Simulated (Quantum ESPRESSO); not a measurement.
# ZrS2 (P-3m1): phonons by level of theory, part 2 of 9

How much do the vibrations of ZrS2 (P-3m1) move from one level of theory to another?

Quantum ESPRESSO 7.5; DFT LDA, scalar-relativistic, plane waves, PseudoDojo norm-conserving pseudopotentials.

So far. Step 2 (A probe with smearing): A gap of 0.95 eV opens on this mesh, so the crystal is taken as an insulator; the start stands at -4.5 GPa. Step 4 (Self-consistent run for the response): The cell stands at 0 GPa, close enough for phonons.

## Step 5: Linear response at Γ

At q = 0 one unit cell holds all displacements; symmetry groups them into irreducible representations that are solved one by one. The response to a field gives ε∞ and the Born charges, which polar modes need.

Contents of ph.in:

```
phonons
&inputph
   prefix = 'x'
   outdir = './tmp'
   fildyn = 'g.dyn'
   tr2_ph = 1.0d-18
   epsil = .true.
/
0.000000000000 0.000000000000 0.000000000000
```

Started as:

```
$ OMP_NUM_THREADS=1 mpirun -n 8 ph.x -nk 8 -in ph.in > ph.out
```

Output:

```text
[banners, grids, parts of the stress and lines that vanish by symmetry left out]
[banner, memory and clock lines left out]
Program PHONON v.7.5

     ./tmp/x.save/

     IMPORTANT: XC functional enforced from input :
     Exchange-correlation= PW
                           (   1   4   0   0   0   0   0)
     Any further DFT definition will be discarded
     Please, verify this is what you really want

     G-vector sticks info

     Reading collected, re-writing distributed wavefunctions in ./tmp/

     Number and degeneracy of irreps per q-point
       N         xq(1)         xq(2)         xq(3)   N irreps
       1   0.000000000   0.000000000   0.000000000       6
        1   2   1   1   2   2

     Calculation of q =    0.0000000   0.0000000   0.0000000

     phonons

     bravais-lattice index     =            0
     lattice parameter (alat)  =       6.7956  a.u.
     unit-cell volume          =     427.1947 (a.u.)^3
     number of atoms/cell      =            3
     number of atomic types    =            2
     kinetic-energy cut-off    =      70.0000  Ry
     charge density cut-off    =     280.0000  Ry
     convergence threshold     =      1.0E-18
     beta                      =       0.7000
     number of iterations used =            4
     Exchange-correlation= PW
                           (   1   4   0   0   0   0   0)

     celldm(1)=    6.79558  celldm(2)=    0.00000  celldm(3)=    0.00000
     celldm(4)=    0.00000  celldm(5)=    0.00000  celldm(6)=    0.00000

     crystal axes: (cart. coord. in units of alat)
               a(1) = (  1.0000  0.0000  0.0000 )
               a(2) = ( -0.5000  0.8660  0.0000 )
               a(3) = (  0.0000  0.0000  1.5719 )

     reciprocal axes: (cart. coord. in units 2 pi/alat)
               b(1) = (  1.0000  0.5774 -0.0000 )
               b(2) = (  0.0000  1.1547  0.0000 )
               b(3) = (  0.0000 -0.0000  0.6362 )

     Atoms inside the unit cell:

     Cartesian axes

     site n.  atom      mass           positions (alat units)
        1  Zr     91.2240   tau(    1) = (    0.00000    0.00000    0.00000  )
        2  S      32.0600   tau(    2) = (    0.50000    0.28868    1.16812  )
        3  S      32.0600   tau(    3) = (   -0.00000    0.57735    0.40375  )

     Computing dynamical matrix for
                    q = (   0.0000000   0.0000000   0.0000000 )

     13 Sym.Ops. (with q -> -q+G )

     G cutoff =  327.5298  (  33789 G-vectors)     FFT grid: ( 40, 40, 60)
     number of k points=    43
                       cart. coord. in units 2pi/alat
        k(    1) = (   0.0000000   0.0000000   0.0000000), wk =   0.0061728
        k(    2) = (   0.0000000   0.0000000   0.1590463), wk =   0.0123457
        k(    3) = (   0.0000000   0.0000000  -0.3180926), wk =   0.0061728
        [... further k-points left out ...]

     PseudoPot. # 1 for Zr read from file:
     ./pseudo/Zr.upf
     Pseudo is Norm-conserving + core correction, Zval = 12.0
     Using radial grid of 1584 points,  6 beta functions with:
                l(1) =   0
                l(2) =   0
                l(3) =   1
                l(4) =   1
                l(5) =   2
                l(6) =   2

     PseudoPot. # 2 for S  read from file:
     ./pseudo/S.upf
     Pseudo is Norm-conserving + core correction, Zval =  6.0
     Using radial grid of 1132 points,  6 beta functions with:
                l(1) =   0
                l(2) =   0
                l(3) =   1
                l(4) =   1
                l(5) =   2
                l(6) =   2

     Mode symmetry, D_3d (-3m)  point group:

     Electric field:
     Dielectric constant
     Born effective charges as d Force / d E

     Atomic displacements:
     There are    6 irreducible representations

     Representation     1      1 modes -  To be done

     Representation     2      2 modes -  To be done

     Representation     3      1 modes -  To be done

     Representation     4      1 modes -  To be done

     Representation     5      2 modes -  To be done

     Representation     6      2 modes -  To be done

     Alpha used in Ewald sum =   2.7000

     Electric Fields Calculation

      iter #   1   av.it.:  10.1
      thresh= 1.000E-02 alpha_mix =  0.700 |ddv_scf|^2 =  5.469E-06

      iter #   2   av.it.:  15.7
      thresh= 2.339E-04 alpha_mix =  0.700 |ddv_scf|^2 =  1.399E-05

      iter #   3   av.it.:  12.6
      thresh= 3.741E-04 alpha_mix =  0.700 |ddv_scf|^2 =  1.630E-08

      iter #   4   av.it.:  16.8
      thresh= 1.277E-05 alpha_mix =  0.700 |ddv_scf|^2 =  4.171E-10

      iter #   5   av.it.:  16.7
      thresh= 2.042E-06 alpha_mix =  0.700 |ddv_scf|^2 =  1.039E-11

      iter #   6   av.it.:  17.0
      thresh= 3.223E-07 alpha_mix =  0.700 |ddv_scf|^2 =  7.235E-13

      iter #   7   av.it.:  15.6
      thresh= 8.506E-08 alpha_mix =  0.700 |ddv_scf|^2 =  2.507E-14

      iter #   8   av.it.:  16.0
      thresh= 1.583E-08 alpha_mix =  0.700 |ddv_scf|^2 =  2.432E-16

      iter #   9   av.it.:  17.3
      thresh= 1.559E-09 alpha_mix =  0.700 |ddv_scf|^2 =  3.416E-17

      iter #  10   av.it.:  16.6
      thresh= 5.845E-10 alpha_mix =  0.700 |ddv_scf|^2 =  4.477E-19

     End of electric fields calculation

          Dielectric constant in cartesian axis

          (      14.007290423      -0.000000010      -0.000000000 )
          (      -0.000000010      14.007290415      -0.000000000 )
          (       0.000000000      -0.000000000       7.543428430 )

          Effective charges (d Force / dE) in cartesian axis without acoustic sum rule applied (asr)

           atom    1  Zr    Mean Z*:        5.57192
      Ex  (        7.23402        0.00000        0.00000 )
      Ey  (        0.00000        7.23402       -0.00000 )
      Ez  (        0.00000        0.00000        2.24772 )
           atom    2  S     Mean Z*:       -2.81609
      Ex  (       -3.65938        0.00000        0.00000 )
      Ey  (        0.00000       -3.65938       -0.00000 )
      Ez  (        0.00000       -0.00000       -1.12951 )
           atom    3  S     Mean Z*:       -2.81609
      Ex  (       -3.65938        0.00000        0.00000 )
      Ey  (        0.00000       -3.65938       -0.00000 )
      Ez  (        0.00000       -0.00000       -1.12951 )

          Effective charges Sum: Mean:       -0.06026
             -0.08474        0.00000        0.00000
              0.00000       -0.08474       -0.00000
              0.00000       -0.00000       -0.01130

          Effective charges (d Force / dE) in cartesian axis with asr applied:
           atom    1  Zr    Mean Z*:        5.59200
      E*x (        7.26226       -0.00000       -0.00000 )
      E*y (       -0.00000        7.26226        0.00000 )
      E*z (        0.00000        0.00000        2.25148 )
           atom    2  S     Mean Z*:       -2.79600
      E*x (       -3.63113        0.00000        0.00000 )
      E*y (        0.00000       -3.63113       -0.00000 )
      E*z (        0.00000       -0.00000       -1.12574 )
           atom    3  S     Mean Z*:       -2.79600
      E*x (       -3.63113        0.00000       -0.00000 )
      E*y (        0.00000       -3.63113        0.00000 )
      E*z (        0.00000       -0.00000       -1.12574 )

     Representation #   1 mode #   1

     Self-consistent Calculation

      iter #   1   av.it.:   9.0
      thresh= 1.000E-02 alpha_mix =  0.700 |ddv_scf|^2 =  3.153E-05

      iter #   2   av.it.:  15.0
      thresh= 5.616E-04 alpha_mix =  0.700 |ddv_scf|^2 =  1.345E-04

      iter #   3   av.it.:  13.6
      thresh= 1.160E-03 alpha_mix =  0.700 |ddv_scf|^2 =  5.192E-07

      iter #   4   av.it.:  14.4
      thresh= 7.206E-05 alpha_mix =  0.700 |ddv_scf|^2 =  9.117E-10

[...]
End of self-consistent calculation

     Convergence has been achieved

     Representation #   2 modes #   2   3

     Self-consistent Calculation

[...]
End of self-consistent calculation

     Convergence has been achieved

     Representation #   3 mode #   4

     Self-consistent Calculation

[...]
End of self-consistent calculation

     Convergence has been achieved

     Representation #   4 mode #   5

     Self-consistent Calculation

[...]
End of self-consistent calculation

     Convergence has been achieved

     Representation #   5 modes #   6   7

     Self-consistent Calculation

[...]
End of self-consistent calculation

     Convergence has been achieved

     Representation #   6 modes #   8   9

     Self-consistent Calculation

[...]
iter #   2   av.it.:  17.6
      thresh= 1.054E-04 alpha_mix =  0.700 |ddv_scf|^2 =  1.519E-07

      iter #   3   av.it.:  17.4
      thresh= 3.898E-05 alpha_mix =  0.700 |ddv_scf|^2 =  9.371E-10

      iter #   4   av.it.:  17.3
      thresh= 3.061E-06 alpha_mix =  0.700 |ddv_scf|^2 =  3.122E-11

      iter #   5   av.it.:  17.1
      thresh= 5.588E-07 alpha_mix =  0.700 |ddv_scf|^2 =  4.345E-13

      iter #   6   av.it.:  17.5
      thresh= 6.592E-08 alpha_mix =  0.700 |ddv_scf|^2 =  1.486E-15

      iter #   7   av.it.:  17.6
      thresh= 3.854E-09 alpha_mix =  0.700 |ddv_scf|^2 =  1.430E-17

      iter #   8   av.it.:  17.5
      thresh= 3.781E-10 alpha_mix =  0.700 |ddv_scf|^2 =  4.181E-19

     End of self-consistent calculation

     Convergence has been achieved

     Number of q in the star =    1
     List of q in the star:
          1   0.000000000   0.000000000   0.000000000

          Dielectric constant in cartesian axis

          (      14.007290423      -0.000000010      -0.000000000 )
          (      -0.000000010      14.007290415      -0.000000000 )
          (       0.000000000      -0.000000000       7.543428430 )

          Effective charges (d Force / dE) in cartesian axis without acoustic sum rule applied (asr)

           atom    1  Zr    Mean Z*:        5.57192
      Ex  (        7.23402        0.00000        0.00000 )
      Ey  (        0.00000        7.23402       -0.00000 )
      Ez  (        0.00000        0.00000        2.24772 )
           atom    2  S     Mean Z*:       -2.81609
      Ex  (       -3.65938        0.00000        0.00000 )
      Ey  (        0.00000       -3.65938       -0.00000 )
      Ez  (        0.00000       -0.00000       -1.12951 )
           atom    3  S     Mean Z*:       -2.81609
      Ex  (       -3.65938        0.00000        0.00000 )
      Ey  (        0.00000       -3.65938       -0.00000 )
      Ez  (        0.00000       -0.00000       -1.12951 )

          Effective charges Sum: Mean:       -0.06026
             -0.08474        0.00000        0.00000
              0.00000       -0.08474       -0.00000
              0.00000       -0.00000       -0.01130

          Effective charges (d Force / dE) in cartesian axis with asr applied:
           atom    1  Zr    Mean Z*:        5.59200
      E*x (        7.26226       -0.00000       -0.00000 )
      E*y (       -0.00000        7.26226        0.00000 )
      E*z (        0.00000        0.00000        2.25148 )
           atom    2  S     Mean Z*:       -2.79600
      E*x (       -3.63113        0.00000        0.00000 )
      E*y (        0.00000       -3.63113       -0.00000 )
      E*z (        0.00000       -0.00000       -1.12574 )
           atom    3  S     Mean Z*:       -2.79600
      E*x (       -3.63113        0.00000       -0.00000 )
      E*y (        0.00000       -3.63113        0.00000 )
      E*z (        0.00000       -0.00000       -1.12574 )

     Diagonalizing the dynamical matrix

     q = (    0.000000000   0.000000000   0.000000000 )

 **************************************************************************
     freq (    1) =       0.020246 [THz] =       0.675336 [cm-1]
     freq (    2) =       0.020246 [THz] =       0.675336 [cm-1]
     freq (    3) =       0.023096 [THz] =       0.770393 [cm-1]
     freq (    4) =       4.909969 [THz] =     163.778938 [cm-1]
     freq (    5) =       4.909969 [THz] =     163.778938 [cm-1]
     freq (    6) =       7.656207 [THz] =     255.383572 [cm-1]
     freq (    7) =       7.656207 [THz] =     255.383573 [cm-1]
     freq (    8) =       9.624217 [THz] =     321.029309 [cm-1]
     freq (    9) =       9.776815 [THz] =     326.119435 [cm-1]
 **************************************************************************

     Mode symmetry, D_3d (-3m)  point group:

     freq (   1-   2) =          0.7  [cm-1]   --> E_u  L_3'       I
     freq (   3-   3) =          0.8  [cm-1]   --> A_2u L_2'       I
     freq (   4-   5) =        163.8  [cm-1]   --> E_u  L_3'       I
     freq (   6-   7) =        255.4  [cm-1]   --> E_g  L_3        R
     freq (   8-   8) =        321.0  [cm-1]   --> A_1g L_1        R
     freq (   9-   9) =        326.1  [cm-1]   --> A_2u L_2'       I
```

The job ended after 4.5 min (8 MPI ranks of Arm Neoverse V1, shared host).

Read from the output:

- miss of the charge sum rule: 0.08474 e
- largest acoustic frequency at the zone centre before the sum rule: 0.77 cm⁻¹
- highest optical zone-centre mode (no LO-TO term): 326.1 cm⁻¹
- lowest optical zone-centre mode: 163.8 cm⁻¹
- mean high-frequency dielectric constant: 11.85
- largest Born charge in size (third of the trace): 5.572 e

Born charge (rows field, columns displacement), before the sum rule (e), principal values of the symmetric part by kind of site:

| atom | atoms with these values | low | middle | high | mean |
| --- | --- | --- | --- | --- | --- |
| Zr1 | 1 | 2.25 | 7.23 | 7.23 | 5.57 |
| S2 | 2 | -3.66 | -3.66 | -1.13 | -2.82 |

In full for Zr1:

```
7.23 0.00 0.00
0.00 7.23 0.00
0.00 0.00 2.25
```

High-frequency dielectric tensor:

```
14.01  0.00  0.00
 0.00 14.01  0.00
 0.00  0.00  7.54
```

The acoustic modes at Γ come out as far as 0.8 cm⁻¹ from zero, where they should vanish, a small numerical error; the Born charges miss their sum rule by 0.085 e, too much: mesh or cutoff is short for the field response.

## Step 6: Modes with the sum rule

A rigid shift of the crystal must cost nothing, but grids and finite bases break this; the acoustic sum rule is imposed before the matrix is diagonalised again. With Born charges the intensities follow, and the static dielectric tensor.

Contents of dynmat.in:

```
&input
   fildyn = 'g.dyn'
   asr = 'crystal'
   fileig = 'dynmat.eig'
   lperm = .true.
/
```

Started as:

```
$ dynmat.x -in dynmat.in > dynmat.out
```

Output:

```text
[banner, memory and clock lines left out]
Program DYNMAT v.7.5

     Reading Dynamical Matrix from file g.dyn
     ...Force constants read
     ...epsilon and Z* read
     Acoustic Sum Rule: || Z*(ASR) - Z*(orig)|| =    6.949593E-02
     Acoustic Sum Rule: ||dyn(ASR) - dyn(orig)||=    1.105858E-05
     A direction for q was not specified:TO-LO splitting will be absent

     Polarizability (A^3 units)
     multiply by 0.216565 for Clausius-Mossotti correction
        65.524878   -0.000000    0.000000
        -0.000000   65.524878   -0.000000
        -0.000000   -0.000000   32.962849

     IR activities are in (D/A)^2/amu units

# mode   [cm-1]    [THz]      IR
    1     -0.00   -0.0000    0.0000
    2      0.00    0.0000    0.0000
    3      0.00    0.0000    0.0000
    4    163.78    4.9100   32.3150
    5    163.78    4.9100   32.3150
    6    255.38    7.6562    0.0000
    7    255.38    7.6562    0.0000
    8    321.03    9.6242    0.0000
    9    326.12    9.7769    3.1060

Electronic dielectric permittivity tensor (relative, adimensional)
        14.007290   -0.000000    0.000000
        -0.000000   14.007290   -0.000000
        -0.000000   -0.000000    7.543428

 ... with zone-center polar mode contributions
        54.595337   -0.000000    0.000000
        -0.000000   54.595337   -0.000000
         0.000000   -0.000000    8.527357

[end of the log left out, with the tail of the file of modes that dynmat.x writes under the same name]
```

Run time: 0.46 s. Hardware: 1 thread.

This step gave:

```
mean static dielectric constant : 39.24
```

Unit eigenvectors of the mass-weighted matrix after the sum rule; no LO-TO term. The modes at Γ (shares of kinetic energy by element, %):

| mode | frequency (cm⁻¹) | symmetry | Zr % | S % |
| --- | --- | --- | --- | --- |
| 1 | 0.0 | acoustic | 59 | 41 |
| 2 | 0.0 | acoustic | 59 | 41 |
| 3 | 0.0 | acoustic | 59 | 41 |
| 4 | 163.8 | Eu | 41 | 59 |
| 5 | 163.8 | Eu | 41 | 59 |
| 6 | 255.4 | Eg | 0 | 100 |
| 7 | 255.4 | Eg | 0 | 100 |
| 8 | 321.0 | A1g | 0 | 100 |
| 9 | 326.1 | A2u | 41 | 59 |

Displacements in mode 5 (163.8 cm⁻¹), the largest set to 1:
```
Zr1  0.70 -0.13  0.00
S2  -1.00  0.19  0.00
S3  -1.00  0.19  0.00
```

Displacements in mode 9 (326.1 cm⁻¹), the largest set to 1:
```
Zr1  0.00  0.00  0.70
S2   0.00  0.00 -1.00
S3   0.00  0.00 -1.00
```

Degenerate modes summed, no LO-TO term. Lines of the infrared spectrum (strongest = 100):

| position (cm⁻¹) | lines merged | label | IR intensity, relative |
| --- | --- | --- | --- |
| 164 | 2 | Eu | 100 |
| 255 | 2 | Eg | 0.0 |
| 321 | 1 | A1g | 0.0 |
| 326 | 1 | A2u | 4.8 |

Static dielectric tensor (ions relaxed, fixed cell):

```
54.60  0.00  0.00
 0.00 54.60  0.00
 0.00  0.00  8.53
```

The rule moves no optical mode by more than 0.1 cm⁻¹.

## Step 7: Modes along a direction of q (1 0 0)

A longitudinal polar mode sets up a macroscopic field that stiffens it; the term hangs on the direction from which q goes to zero.

Contents of dynmat.in:

```
&input
   fildyn = 'g.dyn'
   asr = 'crystal'
   fileig = 'dynmat.eig'
   q(1) = 1.0
   q(2) = 0.0
   q(3) = 0.0
/
```

Started as:

```
$ dynmat.x -in dynmat.in > dynmat.out
```

Output:

```text
[banner, memory and clock lines left out]
Program DYNMAT v.7.5

     Reading Dynamical Matrix from file g.dyn
     ...Force constants read
     ...epsilon and Z* read
     Acoustic Sum Rule: || Z*(ASR) - Z*(orig)|| =    6.949593E-02
     Acoustic Sum Rule: ||dyn(ASR) - dyn(orig)||=    1.105858E-05

     Polarizability (A^3 units)
     multiply by 0.216565 for Clausius-Mossotti correction
        65.524878   -0.000000    0.000000
        -0.000000   65.524878   -0.000000
        -0.000000   -0.000000   32.962849

     IR activities are in (D/A)^2/amu units

# mode   [cm-1]    [THz]      IR
    1     -0.00   -0.0000    0.0000
    2      0.00    0.0000    0.0000
    3      0.00    0.0000    0.0000
    4    163.78    4.9100   32.3150
    5    255.38    7.6562    0.0000
    6    255.38    7.6562    0.0000
    7    321.03    9.6242    0.0000
    8    323.34    9.6936   32.3150
    9    326.12    9.7769    3.1060

[end of the log left out, with the tail of the file of modes that dynmat.x writes under the same name]
```

The job ended after 0.45 s (1 thread).

Numbers from this step:

```yaml
highest_mode_moved_by_the_lo_to_term: 323.3 cm⁻¹
```

Zone-centre frequencies as printed; negative means imaginary. Modes:

| mode | frequency (cm⁻¹) |
| --- | --- |
| 1 | 0 |
| 2 | 0 |
| 3 | 0 |
| 4 | 163.8 |
| 5 | 255.4 |
| 6 | 255.4 |
| 7 | 321 |
| 8 | 323.3 |
| 9 | 326.1 |

The field moves one mode, from 164 to 323 cm⁻¹; the others stay.

## Step 8: Modes along a direction of q (0 0 1)

Contents of dynmat.in:

```
&input
   fildyn = 'g.dyn'
   asr = 'crystal'
   fileig = 'dynmat.eig'
   q(1) = 0.0
   q(2) = 0.0
   q(3) = 1.0
/
```

Started as:

```
$ dynmat.x -in dynmat.in > dynmat.out
```

Output:

```text
[banners, grids, parts of the stress and lines that vanish by symmetry left out]
[banner, memory and clock lines left out]
Program DYNMAT v.7.5

     Reading Dynamical Matrix from file g.dyn
     ...Force constants read
     ...epsilon and Z* read
     Acoustic Sum Rule: || Z*(ASR) - Z*(orig)|| =    6.949593E-02
     Acoustic Sum Rule: ||dyn(ASR) - dyn(orig)||=    1.105858E-05

     Polarizability (A^3 units)
     multiply by 0.216565 for Clausius-Mossotti correction
        65.524878   -0.000000    0.000000
        -0.000000   65.524878   -0.000000
        -0.000000   -0.000000   32.962849

     IR activities are in (D/A)^2/amu units

# mode   [cm-1]    [THz]      IR
    1     -0.00   -0.0000    0.0000
    2     -0.00   -0.0000    0.0000
[...]
8    321.03    9.6242    0.0000
    9    346.74   10.3950    3.1060

[end of the log left out, with the tail of the file of modes that dynmat.x writes under the same name]
```

Elapsed: 0.45 s, on 1 thread.

This step gave:

```yaml
highest_mode_moved_by_the_lo_to_term: 346.7 cm⁻¹
```

Zone-centre frequencies as printed; negative means imaginary. Modes:

| mode | frequency (cm⁻¹) |
| --- | --- |
| 1 | 0 |
| 2 | 0 |
| 3 | 0 |
| 4 | 163.8 |
| 5 | 163.8 |
| 6 | 255.4 |
| 7 | 255.4 |
| 8 | 321 |
| 9 | 346.7 |

The field moves one mode, from 326 to 347 cm⁻¹; the others stay.

(Continued in part 3 of 9.)

[Host names and launcher messages were left out of these logs when they were recorded.]

[Logs are printed without paths, hosts, clocks, repeated set-up lines and the standing remarks that a program may print on its own settings, such as how far it seeks lower states.]

[Hosts, paths, dates, database ids (printed as entryN), source tags and the programs' standing remarks are cut or masked in the printed files.]
